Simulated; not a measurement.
# ThSiO4 (I4_1/amd): V_Th, q = −2

One charge state (−2) of a vacancy in ThSiO4 (I4_1/amd), run in a cell of 96 host atoms with 1 Th taken out.

Method: plane-wave PAW DFT, PBEsol; relaxation and single points of a defect supercell at fixed charge in a uniform background.

## (1) Set-up

The cell holds 95 atoms: 15 Th, 16 Si and 64 O. Cell: a = 11.891 Å, b = 11.891 Å, c = 11.891 Å, α = 106.3°, β = 106.3°, γ = 116.0°. It derives from ThSiO4 (space group I4_1/amd). Nearest the centre at fractional (0.750, 0.750, 0.500): O94 at 2.36 Å, O79 at 2.36 Å, O89 at 2.36 Å, O82 at 2.36 Å, O56 at 2.45 Å, O48 at 2.45 Å, O88 at 2.45 Å, O81 at 2.45 Å. The cell carries charge −2.

Known beforehand: the electronic dielectric constant, (3.70, 3.70, 3.93), and the static one, (13.49, 13.49, 12.00), from a response run on this crystal (DFPT, PBEsol) at that run's own cell.

The cell's shortest repeat is 11.9 Å.

## (2) Geometry, PBEsol

Random displacements of about 0.05 Å break the site symmetry at the start, so that the relaxation can reach a distorted minimum if there is one. Forces are taken at the zone centre alone. The cell holds 2 electrons more than the neutral one, with a uniform background that keeps it neutral on the whole.

A first try with fixed occupations did not converge (60 cycles in all, 40 s). This run has a Fermi–Dirac width of 0.01 eV.

qm2.relax_smeared/input.yaml

```yaml
crystal:
  lattice:
    - [-3.56516472, 3.56516472, 3.15100378]
    - [3.56516472, -3.56516472, 3.15100378]
    - [3.56516472, 3.56516472, -3.15100378]
  atoms:
    - { symbol: Th, position: [0.5, 0.5, 0.0] }
    - { symbol: Th, position: [0.25, 0.75, 0.5] }
    - { symbol: Si, position: [0.0, 0.0, 0.0] }
    - { symbol: Si, position: [0.75, 0.25, 0.5] }
    - { symbol: O, position: [0.166937, 0.344175, 0.177237] }
    - { symbol: O, position: [0.7397, 0.416937, 0.322763] }
    - { symbol: O, position: [0.094175, 0.416937, 0.677237] }
    - { symbol: O, position: [0.166937, 0.9897, 0.822763] }
    - { symbol: O, position: [0.655825, 0.833063, 0.822763] }
    - { symbol: O, position: [0.583063, 0.2603, 0.677237] }
    - { symbol: O, position: [0.583063, 0.905825, 0.322763] }
    - { symbol: O, position: [0.0103, 0.833063, 0.177237] }
  supercell: [2, 2, 2]
  defects: [{ vacancy: 84 }]
total_charge: -2
basis:
  ecutwfc: 420
  xc_grid: 2
hamiltonian:
  xc: pbesol
  pseudopotentials: { kind: paw, paw: { folder: soft_1 }, xc_functional: pbe }
kpoints:
  mp_grid: { grid: [1, 1, 1] }
scf:
  occupations: { method: fermi_dirac, width: 0.01 }
  max_iter: 60
output:
  forces: true
  charged_corrections:
    epsilon: [3.7, 3.7, 3.93]
    static_epsilon: [13.49, 13.49, 12.0]
    defect_position: [0.75, 0.75, 0.5]
relax:
  f_tol: 0.02
  max_steps: 60
  random_displacement: { amplitude: 0.05, seed: 3245 }
checkpoint:
  write: "../qm2.relax_smeared.run"
  compress: false
  write_wavefunctions: true
  write_every: 100000
```

Launch:

```
> dft run input.yaml --threads 4 --pin off --max-ram 17899MiB --backend cpu --events-out ev --progress --plain --runs-dir out
```

Numbers of over 12 decimals in the logs are rounded to 6 here.

The program printed:

```text
[... repeated set-up lines and file paths are left out, and long positions are rounded to six places ...]
Engine: dft, aarch64-unknown-linux-gnu
Pseudopotentials: kind: paw
Pseudopotential: Th, paw, valence charge 12, recommended cutoff 420 eV (normal), soft_1/Th.paw
Pseudopotential: Si, paw, valence charge 4, recommended cutoff 420 eV (normal), soft_1/Si.paw
Pseudopotential: O, paw, valence charge 6, recommended cutoff 420 eV (normal), soft_1/O.paw
Functional definition: PBEsol
  exchange = pbesol_x
  correlation = pbesol_c
Crystal: 95 atoms, lattice volume = 1281.617 Å³
Basis set: ecut = 420 eV, 25017 PW (Γ), exchange–correlation on 160×160×160 points (8 copies of the dense FFT grid, shifted against one another)
Bands: 410, of which v1, the nominal top of the filled ones, is band 315 counted from 1 (314 counted from 0)
Symmetry: 1 space group operations
k-points: 1
Non-local potential: Th, projectors of the file, l = 0: 3, l = 1: 2, l = 2: 2, l = 3: 3
Non-local potential: Si, projectors of the file, l = 0: 2, l = 1: 2, l = 2: 1
Non-local potential: O, projectors of the file, l = 0: 2, l = 1: 2, l = 2: 1
PAW form: soft (Blöchl's): semilocal exchange-correlation on the pseudo side does not see the compensation charge
PAW frozen core: Th, regenerated for the run's functional, and the local potential with it (the file was generated under x = pbe(κ = 0.804, μ = 0.219515), c = pbe(β = 0.066725))
PAW frozen core: Si, regenerated for the run's functional, and the local potential with it (the file was generated under x = pbe(κ = 0.804, μ = 0.219515), c = pbe(β = 0.066725))
PAW frozen core: O, regenerated for the run's functional, and the local potential with it (the file was generated under x = pbe(κ = 0.804, μ = 0.219515), c = pbe(β = 0.066725))
PAW one-centre angular grid: Th, 590 points (default); XC on 64 Gauss nodes
PAW one-centre angular grid: Si, 110 points (default); XC on 64 Gauss nodes
PAW one-centre angular grid: O, 110 points (default); XC on 64 Gauss nodes
Initial density: superposition of atomic densities (chi_scale 0.1, normalization cell, long waves kept (reshape's long-wave potential 0.46 eV rms))
Initial wavefunctions: pseudopotential atomic-orbital guess
Functional: x = pbesol(κ = 0.804, μ = 0.123457), c = pbesol(β = 0.046)
SCF iter   1: F=—  HF=-241913.576061 eV  |F-HF|=—  |Δ(HF+E_count)|=         —  Δρ=6.66e-2  dr2=1.04e2  ethr=3.10e-3  ⟨swp⟩=7.0  Hψ=1549  notcnv=0  defer=36
preconditioner: auto → Kerker (q_TF=auto, 2.424 Å⁻¹)  [metal: Δε(μ)=0.020 eV  Ē_g=11.553 eV  σ=0.010 eV  W_gap=0.46  n_scr=296 (ndim 8)  ℏωp=25.4 eV  f_vac=0.003  D(μ)=78.55/eV (n_scr^D=846)]
SCF iter   2: F=—  HF=-241899.509525 eV  |F-HF|=—  |Δ(HF+E_count)|=    1.41e1  Δρ=4.15e-2  dr2=4.45e1  ethr=3.10e-3  ⟨swp⟩=3.0  Hψ=690  notcnv=0  defer=80
SCF iter   3: F=—  HF=-241892.672744 eV  |F-HF|=—  |Δ(HF+E_count)|=    6.84e0  Δρ=4.10e-2  dr2=2.93e1  ethr=3.10e-3  ⟨swp⟩=3.0  Hψ=743  notcnv=0  defer=80
SCF iter   4: F=—  HF=-241891.753110 eV  |F-HF|=—  |Δ(HF+E_count)|=   9.20e-1  Δρ=4.20e-2  dr2=3.22e1  ethr=3.10e-3  ⟨swp⟩=3.0  Hψ=727  notcnv=0  defer=85
SCF iter   5: F=—  HF=-241890.297538 eV  |F-HF|=—  |Δ(HF+E_count)|=    1.46e0  Δρ=3.56e-2  dr2=2.20e1  ethr=3.10e-3  ⟨swp⟩=3.0  Hψ=579  notcnv=0  defer=85
SCF iter   6: F=—  HF=-241889.010782 eV  |F-HF|=—  |Δ(HF+E_count)|=    1.29e0  Δρ=1.62e-2  dr2=4.03e0  ethr=3.10e-3  ⟨swp⟩=2.0  Hψ=488  notcnv=0  defer=85
SCF iter   7: F=—  HF=-241889.107065 eV  |F-HF|=—  |Δ(HF+E_count)|=   9.63e-2  Δρ=2.35e-2  dr2=8.48e0  ethr=6.40e-4  ⟨swp⟩=2.0  Hψ=337  notcnv=0  defer=85
SCF iter   8: F=—  HF=-241888.852503 eV  |F-HF|=—  |Δ(HF+E_count)|=   2.55e-1  Δρ=1.16e-2  dr2=2.15e0  ethr=6.40e-4  ⟨swp⟩=2.0  Hψ=335  notcnv=0  defer=85
SCF iter   9: F=—  HF=-241889.059762 eV  |F-HF|=—  |Δ(HF+E_count)|=   2.07e-1  Δρ=1.75e-2  dr2=5.81e0  ethr=3.41e-4  ⟨swp⟩=3.0  Hψ=501  notcnv=0  defer=84  recentre
SCF iter  10: F=—  HF=-241888.875054 eV  |F-HF|=—  |Δ(HF+E_count)|=   1.85e-1  Δρ=1.16e-2  dr2=2.34e0  ethr=3.41e-4  ⟨swp⟩=1.0  Hψ=326  notcnv=0  defer=84
SCF iter  11: F=—  HF=-241888.843669 eV  |F-HF|=—  |Δ(HF+E_count)|=   3.14e-2  Δρ=7.11e-3  dr2=9.28e-1  ethr=3.41e-4  ⟨swp⟩=1.0  Hψ=326  notcnv=0  defer=84
SCF iter  12: F=—  HF=-241888.841619 eV  |F-HF|=—  |Δ(HF+E_count)|=   2.05e-3  Δρ=5.02e-3  dr2=3.84e-1  ethr=1.47e-4  ⟨swp⟩=1.0  Hψ=326  notcnv=0  defer=84
SCF iter  13: F=—  HF=-241888.838355 eV  |F-HF|=—  |Δ(HF+E_count)|=   3.26e-3  Δρ=1.82e-3  dr2=5.13e-2  ethr=6.10e-5  ⟨swp⟩=1.0  Hψ=326  notcnv=0  defer=84
SCF iter  14: F=—  HF=-241888.838726 eV  |F-HF|=—  |Δ(HF+E_count)|=   3.71e-4  Δρ=1.40e-3  dr2=3.35e-2  ethr=8.15e-6  ⟨swp⟩=1.0  Hψ=326  notcnv=0  defer=84
SCF iter  15: F=—  HF=-241888.839081 eV  |F-HF|=—  |Δ(HF+E_count)|=   3.55e-4  Δρ=9.71e-4  dr2=1.96e-2  ethr=5.31e-6  ⟨swp⟩=1.0  Hψ=326  notcnv=0  defer=84
SCF iter  16: F=—  HF=-241888.838954 eV  |F-HF|=—  |Δ(HF+E_count)|=   1.28e-4  Δρ=5.97e-4  dr2=6.43e-3  ethr=3.11e-6  ⟨swp⟩=1.0  Hψ=326  notcnv=0  defer=84
SCF iter  17: F=—  HF=-241888.841135 eV  |F-HF|=—  |Δ(HF+E_count)|=   2.18e-3  Δρ=2.20e-4  dr2=1.10e-3  ethr=1.02e-6  ⟨swp⟩=1.0  Hψ=410  notcnv=0  defer=84
SCF iter  18: F=—  HF=-241888.841111 eV  |F-HF|=—  |Δ(HF+E_count)|=   2.38e-5  Δρ=1.02e-4  dr2=1.74e-4  ethr=1.75e-7  ⟨swp⟩=1.0  Hψ=326  notcnv=0  defer=84
SCF iter  19: F=—  HF=-241888.841108 eV  |F-HF|=—  |Δ(HF+E_count)|=   3.52e-6  Δρ=3.56e-5  dr2=2.48e-5  ethr=2.76e-8  ⟨swp⟩=1.0  Hψ=472  notcnv=0  defer=84
SCF iter  20: F=-241888.841101 eV  HF=-241888.841107 eV  |F-HF|=5.48e-6  |Δ(HF+E_count)|=   6.84e-7  Δρ=1.74e-5  dr2=6.20e-6  ethr=1.59e-9  ⟨swp⟩=3.0  Hψ=1138  notcnv=0
SCF 1 converged in 20 iterations: F = -241888.841101 eV  dr2 = 6.20e-6
  greatest PAW one-centre occupation: 0.981 electrons in one spin orbital (limit 2), on the Th atom at site 48 (counted from 0), in its partial waves of l = 0
relax step   1: F+E_penalty+E_count = -241888.84110149 eV  Δ(F+E_penalty+E_count) = +0.000e0 eV  max|allowed force component| = 4.286e0 eV/Å  Δτ_max = 0.0000 Å  (20 SCF iters, dr2 threshold 1.00e-5 eV, accepted)
[... the SCF cycles and remarks between the steps are left out from here to the last step ...]
relax step   2: F+E_penalty+E_count = -241891.96466455 eV  Δ(F+E_penalty+E_count) = -3.124e0 eV  max|allowed force component| = 2.281e0 eV/Å  Δτ_max = 0.1950 Å  (15 SCF iters, dr2 threshold 1.00e-4 eV, accepted)
relax step   3: F+E_penalty+E_count = -241893.05024963 eV  Δ(F+E_penalty+E_count) = -1.086e0 eV  max|allowed force component| = 4.475e-1 eV/Å  Δτ_max = 0.1448 Å  (18 SCF iters, dr2 threshold 1.00e-4 eV, accepted)
relax step   4: F+E_penalty+E_count = -241893.09171410 eV  Δ(F+E_penalty+E_count) = -4.146e-2 eV  max|allowed force component| = 9.774e-2 eV/Å  Δτ_max = 0.0336 Å  (16 SCF iters, dr2 threshold 1.25e-5 eV, accepted)
relax step   5: F+E_penalty+E_count = -241893.09462702 eV  Δ(F+E_penalty+E_count) = -2.913e-3 eV  max|allowed force component| = 4.319e-2 eV/Å  Δτ_max = 0.0129 Å  (18 SCF iters, dr2 threshold 5.97e-7 eV, accepted)
SCF iter   1: F=—  HF=-241893.092922 eV  |F-HF|=—  |Δ(HF+E_count)|=         —  Δρ=5.79e-4  dr2=6.95e-3  ethr=8.04e-5  ⟨swp⟩=4.0  Hψ=671  notcnv=0  defer=82
SCF iter   2: F=—  HF=-241893.092862 eV  |F-HF|=—  |Δ(HF+E_count)|=   6.02e-5  Δρ=3.17e-4  dr2=8.54e-4  ethr=1.10e-6  ⟨swp⟩=2.0  Hψ=534  notcnv=0  defer=84
SCF iter   3: F=—  HF=-241893.092909 eV  |F-HF|=—  |Δ(HF+E_count)|=   4.65e-5  Δρ=2.95e-4  dr2=1.27e-3  ethr=1.36e-7  ⟨swp⟩=2.0  Hψ=591  notcnv=0  defer=84
SCF iter   4: F=—  HF=-241893.092861 eV  |F-HF|=—  |Δ(HF+E_count)|=   4.75e-5  Δρ=1.28e-4  dr2=3.64e-4  ethr=1.36e-7  ⟨swp⟩=1.0  Hψ=326  notcnv=0  defer=84
SCF iter   5: F=—  HF=-241893.092830 eV  |F-HF|=—  |Δ(HF+E_count)|=   3.18e-5  Δρ=1.11e-4  dr2=2.50e-4  ethr=5.79e-8  ⟨swp⟩=1.0  Hψ=326  notcnv=0  defer=84
SCF iter   6: F=—  HF=-241893.092820 eV  |F-HF|=—  |Δ(HF+E_count)|=   9.17e-6  Δρ=7.84e-5  dr2=1.31e-4  ethr=3.97e-8  ⟨swp⟩=1.0  Hψ=326  notcnv=0  defer=84
SCF iter   7: F=—  HF=-241893.092805 eV  |F-HF|=—  |Δ(HF+E_count)|=   1.58e-5  Δρ=6.38e-5  dr2=8.32e-5  ethr=2.08e-8  ⟨swp⟩=2.0  Hψ=327  notcnv=0  defer=84
SCF iter   8: F=—  HF=-241893.095205 eV  |F-HF|=—  |Δ(HF+E_count)|=   2.40e-3  Δρ=4.21e-5  dr2=3.40e-5  ethr=1.32e-8  ⟨swp⟩=2.0  Hψ=327  notcnv=0  defer=84
SCF iter   9: F=—  HF=-241893.095204 eV  |F-HF|=—  |Δ(HF+E_count)|=   1.45e-6  Δρ=2.90e-5  dr2=1.60e-5  ethr=5.39e-9  ⟨swp⟩=2.0  Hψ=327  notcnv=0  defer=84
SCF iter  10: F=—  HF=-241893.095203 eV  |F-HF|=—  |Δ(HF+E_count)|=   6.53e-7  Δρ=1.98e-5  dr2=7.42e-6  ethr=2.54e-9  ⟨swp⟩=2.0  Hψ=327  notcnv=0  defer=84
SCF iter  11: F=—  HF=-241893.095203 eV  |F-HF|=—  |Δ(HF+E_count)|=   4.06e-7  Δρ=1.41e-5  dr2=4.07e-6  ethr=1.18e-9  ⟨swp⟩=1.0  Hψ=326  notcnv=0  defer=84
SCF iter  12: F=—  HF=-241893.095202 eV  |F-HF|=—  |Δ(HF+E_count)|=   2.05e-7  Δρ=9.64e-6  dr2=1.40e-6  ethr=6.47e-10  ⟨swp⟩=2.0  Hψ=327  notcnv=0  defer=84
SCF iter  13: F=—  HF=-241893.095202 eV  |F-HF|=—  |Δ(HF+E_count)|=   1.24e-7  Δρ=5.17e-6  dr2=4.92e-7  ethr=2.22e-10  ⟨swp⟩=2.0  Hψ=517  notcnv=0  defer=84
SCF iter  14: F=—  HF=-241893.095202 eV  |F-HF|=—  |Δ(HF+E_count)|=   2.43e-8  Δρ=3.81e-6  dr2=2.67e-7  ethr=7.81e-11  ⟨swp⟩=1.0  Hψ=326  notcnv=0  defer=84
SCF iter  15: F=—  HF=-241893.095202 eV  |F-HF|=—  |Δ(HF+E_count)|=   1.86e-8  Δρ=3.02e-6  dr2=1.51e-7  ethr=4.24e-11  ⟨swp⟩=2.0  Hψ=327  notcnv=0  defer=84
SCF iter  16: F=-241893.095202 eV  HF=-241893.095202 eV  |F-HF|=5.88e-8  |Δ(HF+E_count)|=   1.36e-8  Δρ=1.92e-6  dr2=6.72e-8  ethr=1.59e-11  ⟨swp⟩=3.0  Hψ=1023  notcnv=0
SCF 6 converged in 16 iterations: F = -241893.095202 eV  dr2 = 6.72e-8
relax step   6: F+E_penalty+E_count = -241893.09520217 eV  Δ(F+E_penalty+E_count) = -5.752e-4 eV  max|allowed force component| = 1.505e-2 eV/Å  Δτ_max = 0.0053 Å  (16 SCF iters, accepted)
NSCF: frozen V_eff on 1 k-points
the band table was solved once a step of the walk had ended and its energy, with any forces and stress, was formed, with the checks that follow a solve (1835 applications of the Hamiltonian). They found nothing against the state; [...]
SCF converged after 16 iterations
Free energy (F): -241893.095202 eV
Harris-Foulkes:  -241893.095202 eV  (|F-HF|=5.88e-8)
Internal energy: -241893.052237 eV  (E = F + TS)
E sigma→0 (E₀):  -241893.073719 eV
Entropy (-TS):   -0.042966 eV (-0.452 meV/atom)
Fermi energy:    7.138339 eV
--- Per-component energies (eV) ---
  E_band       = -1042.374878
  E_kinetic    = 14987.363070
  E_local      = -31562.810816  (includes V_loc(G=0)·N_el)
  E_nonlocal   = 5982.140901
  E_hartree    = 11220.310108
  E_xc         = -14394.802714
  E_vxc        = -9344.302425  (∫ρ·V_xc dr)
  E_paw        = -193118.469574  (= ΣΔE_a)
  E_vpaw       = -3545.438263  (= ΣTr[D̂ρ^β])
  E_aug_tail   = 0.050371  (compensation charges beyond the density's cutoff)
  E_ewald      = -35011.653582
  E_core_change = 4.819999  (= ΣΔE_core)
  E_smearing   = -0.042966  (= −TS)
  E_closure    = 0.000000  (closes the sum)
  E_deformation_potential = -33.868834  (in the stress; not in F)
  Σ components = -241893.095202   (vs F -241893.095202, Δ=0.00e0)
--- Forces (eV/Å), atoms counted from 1 ---
  atom   1  Th    -0.00167980     0.00134306     0.00041708
  atom   2  Th     0.00014573     0.00612032     0.00149638
  [... 12 atoms left out ...]
  atom  15  Si    -0.00040250    -0.00139526     0.00013203
  [... 32 atoms left out ...]
  atom  48  O      0.00085921    -0.00495535    -0.00388146
  [... 7 atoms left out ...]
  atom  56  O     -0.00790476     0.00070192     0.00246469
  [... 22 atoms left out ...]
  atom  79  O      0.00049873    -0.00067784     0.00535278
  [... 1 atom left out ...]
  atom  81  O     -0.00012811    -0.00769795    -0.00575827
  atom  82  O     -0.00045360     0.00027915    -0.00633336
  [... 3 atoms left out ...]
  atom  86  Si     0.00061610    -0.00079736     0.00618937
  [... 1 atom left out ...]
  atom  88  O     -0.00087078     0.00181406     0.00095297
  atom  89  O     -0.00020426    -0.00308914     0.00228988
  [... 4 atoms left out ...]
  atom  94  O     -0.00188303    -0.00062309    -0.00315072
  [... 1 atom left out ...]
  max |Σ_I F_I| component: 9.16e-5 eV/Å
--- Charged-cell corrections in eV (Makov–Payne, q = -2.000 e, ε = [13.490, 13.490, 12.000]) ---
  F (periodic)     = -241893.095202  (uncorrected; the corrections below are reported, never added to it)
  E_corr1          = +0.590221  (monopole, q²α_M/2ε̄L, of the cell on which ε is isotropic)
  F Makov-Payne    = -241892.504981  (F + E_corr1; no measured alignment; for a localised charge, not one spread in a band: unchecked)
  no potential alignment in this run, which stands beside a crystal: run the host's input off dft write-host-input, and read the two finished runs by dft place-levels (neither reads a slab, a wire or a sheet, whose cell leaves a vacuum)
--- Band table (eV) ---
  k-point 0: bands = ["-29.5274", "-29.5164", "-29.5157", "-29.5038", [... 402 left out ...] "13.2820", "13.3070", "13.3162", "13.3166"]
--- Relaxed structure (6 steps of the walk, 6 accepted, 0 SCFs on fresh bases) ---
  F+E_penalty+E_count = -241893.09520217 eV   max|allowed force component| = 1.505e-2 eV/Å
  atoms:
    - { symbol: Th, position: [0.250744, 0.249125, 0.000175] }
    - { symbol: Th, position: [0.123221, 0.373140, 0.250151] }
    [... 12 atoms left out ...]
    - { symbol: Si, position: [0.000387, 0.000318, 0.500122] }
    [... 32 atoms left out ...]
    - { symbol: O, position: [0.025332, 0.930729, 0.594554] }
    [... 7 atoms left out ...]
    - { symbol: O, position: [0.569516, 0.475120, 0.405913] }
    [... 22 atoms left out ...]
    - { symbol: O, position: [0.536303, 0.705793, 0.330555] }
    [... 1 atom left out ...]
    - { symbol: O, position: [0.836322, 0.930701, 0.405758] }
    - { symbol: O, position: [0.794109, 0.624546, 0.330698] }
    [... 3 atoms left out ...]
    - { symbol: Si, position: [0.499529, 0.499442, 0.500139] }
    [... 1 atom left out ...]
    - { symbol: O, position: [0.569293, 0.663625, 0.594375] }
    - { symbol: O, position: [0.875497, 0.705815, 0.669779] }
    [... 4 atoms left out ...]
    - { symbol: O, position: [0.794133, 0.963481, 0.669683] }
    [... 1 atom left out ...]
```

The job ended after 2 min (4 threads of Arm Neoverse V2, shared host; peak memory 1.9 GiB; 7.4 min of CPU time).

Relaxation path:

| step | energy less that of the first step (eV) | largest force component (eV/Å) |
| --- | --- | --- |
| 1 | 0.0000 | 4.2856 |
| 2 | -3.1236 | 2.2813 |
| 3 | -4.2091 | 0.4475 |
| 4 | -4.2506 | 0.0977 |
| 5 | -4.2535 | 0.0432 |
| 6 | -4.2541 | 0.0150 |

The atoms that moved most (Å, from the sites as typed, ahead of the random displacement, the mean shift of all atoms taken out):

| atom | dx | dy | dz | length |
| --- | --- | --- | --- | --- |
| O48 | -0.001 | 0.083 | 0.181 | 0.199 |
| O81 | 0.001 | -0.083 | 0.180 | 0.198 |
| O88 | 0.081 | -0.002 | -0.177 | 0.195 |
| O56 | -0.081 | 0.000 | -0.176 | 0.194 |
| Th38 | 0.000 | -0.155 | -0.079 | 0.174 |
| Th74 | 0.000 | 0.153 | -0.080 | 0.172 |
| Th85 | -0.153 | 0.000 | 0.079 | 0.172 |
| Th50 | 0.152 | 0.000 | 0.079 | 0.172 |

The largest force component ends at 0.0150 eV/Å, within the tolerance of 0.02 eV/Å. The energy fell by 4.25 eV, counted from the randomly displaced start.

Neighbours of the ideal centre at the end:

| atom | distance (Å) |
| --- | --- |
| O82 | 2.479 |
| O94 | 2.480 |
| O79 | 2.480 |
| O89 | 2.484 |
| O56 | 2.644 |
| O81 | 2.644 |
| O88 | 2.646 |
| O48 | 2.648 |

(Continued in part 2 of 2.)

[Logs are printed without paths, hosts, clocks, repeated set-up lines and the standing remarks that a program may print on its own settings, such as how far it seeks lower states.]

[Hosts, paths, dates, database ids (printed as entryN), source tags and the programs' standing remarks are cut or masked in the printed files.]

[A defect's name tells the site on which it was built; relaxed atoms can leave that site.]

[For some hosts the program warned that the k-mesh of the response run may be too coarse for force constants and the static dielectric constant; such warnings are not shown here.]
